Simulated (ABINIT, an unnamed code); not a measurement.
# Excitons of BaTe (Fm-3m): kernels and approximations, part 3 of 3

Aim: the absorption spectrum of BaTe (Fm-3m) with electron-hole interaction, and what each part of the kernel does.

ABINIT 10.8.3.22 (patched build) and the unnamed code; PBE and many-body steps on it, plane waves. Known limits of the many-body steps: not at the basis limit; exchange with frozen shells missing; no spin-orbit coupling; coarse k mesh; bindings not settled in the k mesh.

So far. Step 13 (Empty states on the mesh, 4×4×4 mesh, 27 bands): On this mesh the gap is 1.631 eV.

The database entry behind the starting cell differs from later determinations by our own check (about 0.2 % short), so it need not match the best structure at ambient conditions.

## Step 14: Denser, shifted k mesh (4×4×4)

This step: Bethe-Salpeter equation on PBE with a scissors shift, plane waves, norm-conserving pseudopotentials.

Input file run.abi:

```
acell 3*1.0 Angstrom
rprim 
  -0.000000000000 3.493000000000 3.493000000000
  3.493000000000 -0.000000000000 3.493000000000
  3.493000000000 3.493000000000 -0.000000000000
ntypat 2
znucl 56 52
natom 2
typat 1 2
xred 
  0.000000000000 0.000000000000 0.000000000000
  0.500000000000 0.500000000000 0.500000000000
pp_dirpath "pseudos"
pseudos "Ba.upf, Te.upf"
ecut 34
ngkpt 4 4 4
nshiftk 1
shiftk 0.11 0.21 0.31
kptopt 3
chksymbreak 0
istwfk *1
occopt 1
irdwfk 1
optdriver 99
bs_calctype 1
mbpt_sciss 1.085 eV
bs_loband 11
nband 19
bs_exchange_term 1
bs_coulomb_term 21
bs_coupling 0
bs_algorithm 2
bs_freq_mesh 0 9 0.05 eV
zcut 0.15 eV
ecuteps 3
ecutwfn 17
inclvkb 2
mdf_epsinf 6.03
irdden 1
bs_haydock_niter 300
bs_haydock_tol -0.02 0
indata_prefix "in"
outdata_prefix "out"
tmpdata_prefix "tmp"
```

Command:

```bash
$ abinit run.abi > log
```

Numbers of over 12 decimals in the logs are rounded to 6 here.

The program printed:

```text
.Version 10.8.3.22 of ABINIT. v10.8.2 released Aug 2026.

 Symmetries : space group Fm -3 m (#225); Bravais cF (face-center cubic)
[... echo of the input left out ...]
== DATASET  1 ==================================================================
-   mpi_nproc: 1, omp_nthreads: -1 (-1 if OMP is not activated)

--- !DatasetInfo
iteration_state: {dtset: 1, }
dimensions: {natom: 2, nkpt: 64, mband: 19, nsppol: 1, nspinor: 1, nspden: 1, mpw: 1943, }
cutoff_energies: {ecut:  17.0, pawecutdg:  -1.0, }
[...]
0.0500   6.1932   0.0061   5.0759   0.0025   5.5174   0.0036
   0.1000   6.1962   0.0122   5.0772   0.0050   5.5192   0.0071
[...]
0.4000   6.2576   0.0507   5.1022   0.0203   5.5549   0.0291
   0.4500   6.2754   0.0576   5.1094   0.0230   5.5652   0.0329

== END DATASET(S) ==============================================================
================================================================================

 -outvars: echo values of variables after computation  --------
           etotal      0.0000000000E+00
            nband          19
             nkpt          64
          spgroup         225
 [... the other variables as echoed above ...]

 Calculation completed.
```

This step gave:

```
direct gap of the transition levels : 3.071 eV
transitions in the window           : 1152
Coulomb term of one mesh cell       : 0.3850 eV
```

The ε₂ has structure finer than the step of the table below, so its rows give means over 0.25 eV, whole bins alone (the curve runs from 0 to 9 eV). Peaks (eV: height): BSE 3.850: 6.58, 5.100: 8.47, 5.700: 8.15; no electron-hole interaction 5.600: 8.36, 6.750: 8.76; Kohn-Sham, no shift 4.500: 8.36, 5.650: 8.77.

Mean over the three Cartesian directions of q; broadening 0.15 eV; transition window only. Limits: finite bands, cutoff and mesh; exchange with frozen shells missing; no spin-orbit coupling; exciton not shown settled in the k mesh. ε₂ against photon energy; means over each step:

```csv
photon energy (eV),BSE,no electron-hole interaction,"Kohn-Sham, no shift"
0.25,0.0178,0.0125,0.0307
0.50,0.0366,0.0255,0.0645
0.75,0.0577,0.0396,0.106
1.00,0.0825,0.0557,0.162
1.25,0.114,0.0747,0.252
1.50,0.157,0.0984,0.432
1.75,0.220,0.130,0.995
2.00,0.330,0.174,2.71
2.25,0.571,0.245,3.24
2.50,1.41,0.378,3.61
2.75,3.56,0.733,3.85
3.00,3.68,2.08,4.62
3.25,4.23,3.32,5.53
3.50,4.18,3.29,5.41
3.75,5.58,3.99,6.56
4.00,6.05,4.09,7.65
4.25,5.86,5.51,7.86
4.50,7.60,5.37,8.19
4.75,8.29,6.08,7.20
5.00,8.30,7.34,7.52
5.25,8.10,7.82,7.22
5.50,7.12,8.20,8.00
5.75,7.91,7.51,8.39
6.00,7.21,7.37,7.59
6.25,7.46,7.33,6.51
6.50,7.18,7.60,5.30
6.75,6.52,8.53,4.76
7.00,4.90,7.83,3.42
7.25,4.07,7.02,2.44
7.50,3.71,5.48,2.12
7.75,2.67,5.15,1.75
8.00,2.14,3.84,1.30
8.25,2.04,2.71,1.08
8.50,1.80,2.21,0.705
8.75,1.46,1.88,0.492
```

## Step 15: Negative scissors

Edit run.abi of step 14 so:

```diff
@@ -15,6 +15,6 @@
 ecut 34
-ngkpt 4 4 4
+ngkpt 2 2 2
 nshiftk 1
-shiftk 0.11 0.21 0.31
-kptopt 3
+shiftk 0 0 0
+kptopt 1
 chksymbreak 0
@@ -25,18 +25,15 @@
 bs_calctype 1
-mbpt_sciss 1.085 eV
+mbpt_sciss -3.0 eV
 bs_loband 11
-nband 19
+nband 17
 bs_exchange_term 1
-bs_coulomb_term 21
+bs_coulomb_term 11
 bs_coupling 0
-bs_algorithm 2
-bs_freq_mesh 0 9 0.05 eV
+bs_algorithm 1
+bs_freq_mesh 0 2 0.05 eV
 zcut 0.15 eV
-ecuteps 3
+ecuteps 3.6
 ecutwfn 17
 inclvkb 2
-mdf_epsinf 6.03
-irdden 1
-bs_haydock_niter 300
-bs_haydock_tol -0.02 0
+irdscr 1
 indata_prefix "in"
```

Command:

```bash
$ abinit run.abi > log
```

The program printed:

```text
.Version 10.8.3.22 of ABINIT. v10.8.2 released Aug 2026.

 Symmetries : space group Fm -3 m (#225); Bravais cF (face-center cubic)
================================================================================
 Values of the parameters that define the memory need of the present run
     intxc =       0    ionmov =       0      iscf =       7    lmnmax =       6
     lnmax =       6     mgfft =      36  mpssoang =       3    mqgrid =    3001
     natom =       2  nloc_mem =       1    nspden =       1   nspinor =       1
    nsppol =       1      nsym =      48    n1xccc =    2501    ntypat =       2
    occopt =       1   xclevel =       2
-    mband =          17        mffmem =           1         mkmem =           3
       mpw =        1964          nfft =       46656          nkpt =           3
================================================================================
  Rough estimation (10% accuracy) of disk space for files :
================================================================================

--------------------------------------------------------------------------------
------------- Echo of variables that govern the present computation ------------
--------------------------------------------------------------------------------
 -outvars: echo values of preprocessed input variables --------
            acell      1.8897261259E+00  1.8897261259E+00  1.8897261259E+00 Bohr

     bs_algorithm           1
     bs_freq_mesh      0.00000000E+00  7.34986444E-02  1.83746611E-03 Hartree
        bs_loband          11
      chksymbreak           0
             ecut      1.70000000E+01 Hartree
          ecuteps      3.60000000E+00 Hartree
          ecutwfn      1.70000000E+01 Hartree
-          fftalg         112
           irdscr           1
[...]
Calculating epsilon_Macro(q-->0,w), along the following directions:
 q = (  1.213073  0.000000  0.000000) [r.l.u.]
 q = (  0.000000  1.213073  0.000000) [r.l.u.]
 q = (  0.000000  0.000000  1.213073) [r.l.u.]
 q = (  0.000000  1.050552  1.050552) [r.l.u.]
 q = (  1.050552  0.000000  1.050552) [r.l.u.]
 q = (  1.050552  1.050552  0.000000) [r.l.u.]
 Number of electrons calculated from density =   25.8915; Expected =   26.0000
 average of density, n =  0.045013
 r_s =    1.7439
 omega_plasma =   20.4655 [eV]

. Writing resonant excitonic Hamiltonian on file out_BSR; file size=   0.00 [Gb].
 Direct diagonalization of the resonant excitonic Hamiltonian, Matrix size= 96
. Using LAPACK sequential version.
 Excitonic eigenvalues in eV up to n=   32
  -0.32938  -0.31704  -0.29958  -0.23030  -0.01039   0.04836   0.05092   0.06181
   0.07906   0.10173   0.10364   0.10588   0.11049   0.12107   0.16058   0.71191
   0.74632   0.79433   0.84770   0.89095   0.91371   1.55590   1.55602   1.56829
   1.60801   1.62838   1.62938   1.76915   1.77129   1.77390   1.78264   1.78786

 First excitonic eigenvalue=   -0.33 [eV]
 Last  excitonic eigenvalue=    4.31 [eV]

 GW  direct gap       0.00  0.00 [eV]
 EXC direct gap       0.01  0.00 [eV]
 EXC binding energy  -0.01  0.00 [eV]

 Excitonic eigenvalues up to the GW energy gap [eV]

 Macroscopic dielectric function:
 omega [eV] <KS_RPA_nlf>  <GW_RPA_nlf>  <BSE>
   0.0000  11.4335   0.0000 -16.9628   0.0000  34.4881   0.0000
   0.0500  11.4379   0.0264 -13.2446  -8.2001  32.1952   7.5972
   0.1000  11.4508   0.0530  -6.3916 -10.5783  26.1856  12.1894
[...]
0.4000  11.7193   0.2274  -0.6301  -2.3556  19.1112   3.2371
   0.4500  11.7987   0.2611  -1.1509  -2.2011  20.2828   3.7083

 Writing KS-RPA macroscopic dielectric function without local fields to file: out_RPA_NLF_MDF
 Writing GW-RPA macroscopic dielectric function without local fields to file: out_GW_NLF_MDF
 Writing EXC Macroscopic dielectric function to file: out_EXC_MDF

--- !ERROR
message: |
    The integral of the imaginary of dielectric function is negative !!!

--- from the log ---
The integral of the imaginary of dielectric function is negative !!!
```

The run stopped with an error.

The program's words: The integral of the imaginary of dielectric function is negative !!!

The fault put into this input: negative scissors.

## Step 16: The runs together

```csv
run,mesh,transitions,broadening (eV),direct gap (eV),lowest state (eV),binding (eV),mesh cell's term (eV),tallest peak (eV),height
excitons,2×2×2,144,0.15,2.999,2.678,0.321,0.406,2.75,33.6
triplet (no exchange term),2×2×2,144,0.15,2.999,2.557,0.442,0.406,-,-
beyond Tamm-Dancoff,2×2×2,144,0.15,2.999,2.680,0.319,0.406,2.75,30.9
RPA with local fields (no direct term),2×2×2,144,0.15,2.999,-,-,-,4.10,26.9
model screening,2×2×2,144,0.15,2.999,-,-,0.770,2.45,30.5
"denser, shifted k mesh (4×4×4)",4×4×4,1152,0.15,3.071,-,-,0.385,5.10,8.47
"denser, shifted k mesh (4×4×4)",4×4×4,1152,0.15,3.071,-,-,0.385,5.10,8.47
```

## Step 17: Outcome

| Quantity | Value |
| --- | --- |
| excitons | lowest state 2.678 eV (not settled in the k mesh) |
| triplet (no exchange term) | lowest state 2.557 eV (not settled in the k mesh) |
| beyond Tamm-Dancoff | lowest state 2.680 eV (not settled in the k mesh) |
| RPA with local fields (no direct term) | tallest peak 4.1 eV |
| model screening | tallest peak 2.5 eV |
| denser, shifted k mesh (4×4×4) | tallest peak 5.1 eV |
| denser, shifted k mesh (4×4×4) | tallest peak 5.1 eV |

**Reading.** On the 2×2×2 mesh the lowest exciton lies at 2.678 eV, 0.321 eV below the direct gap; one cell of the mesh carries a screened Coulomb term of 0.41 eV, so this binding is not shown settled. Triplet (no exchange term), against «excitons (2×2×2)»: the lowest state moves by −0.121 eV (keys changed: bs_exchange_term and bs_freq_mesh). Triplets are dark. Beyond Tamm-Dancoff, against «excitons (2×2×2)»: the lowest state stays within 0.01 eV (keys changed: bs_coupling and bs_freq_mesh). RPA with local fields (no direct term), against «excitons (2×2×2)»: the tallest peak goes from 2.75 eV to 4.10 eV (keys changed: bs_coulomb_term, bs_algorithm, bs_haydock_niter and bs_haydock_tol). Model screening, against «excitons (2×2×2)»: the tallest peak goes from 2.75 eV to 2.45 eV (keys changed: bs_coulomb_term, bs_algorithm, irdscr, mdf_epsinf, irdden, bs_haydock_niter and bs_haydock_tol). Denser, shifted k mesh (4×4×4), against «model screening (2×2×2)»: the tallest peak goes from 2.45 eV to 5.10 eV (keys changed: ngkpt, shiftk, kptopt and ecuteps). Denser, shifted k mesh (4×4×4), against «denser, shifted k mesh (4×4×4)»: the tallest peak stays. For «beyond Tamm-Dancoff» the program prints the energy to 0.01 eV alone, so further digits and smaller shifts mean nothing. A rigid shift treats all transitions alike. In the G0W0 table the openings from the upper filled bands to the empty bands at the same k run from +1.04 to +1.78 eV (median +1.33), where the shift is +1.08 eV, so peaks stand off by such differences. Lines within a few meV of each other can be one level split by numerical noise, or distinct levels. Screening is static and electronic alone, and only transitions inside the band window count. The 2×2×2 mesh is coarse for this cell, which bears on the long-range parts of exchange and screening. The norm-conserving file of at least one element keeps a d shell over frozen s and p shells of the same row. Exchange with those shells is missing from the self-energy, an error of 0.3 to 0.9 eV in cases checked, whose sign depends on which edge lies on those atoms. The many-body steps are scalar-relativistic: spin-orbit coupling is not in them.

[Paths, hosts, dates, memory and timing lines, banners, echoed tables and standing remarks are left out of the program output.]

[Logs are printed without paths, hosts, clocks, repeated set-up lines and the standing remarks that a program may print on its own settings, such as how far it seeks lower states.]

[Runs of the session that timed out or met a known fault of the program may be left out.]

[Hosts, paths, dates, database ids (printed as entryN), source tags and the programs' standing remarks are cut or masked in the printed files.]

[G0W0 gaps are taken among the corrected bands and points alone; a level outside them can change the order at an edge.]

[Where the unnamed code stands beside ABINIT at settings called matched, ABINIT's density can come from a denser mesh and the files from another edition; pairs whose starting gaps differed by over 0.03 eV were left out, so agreement reads better than it is.]
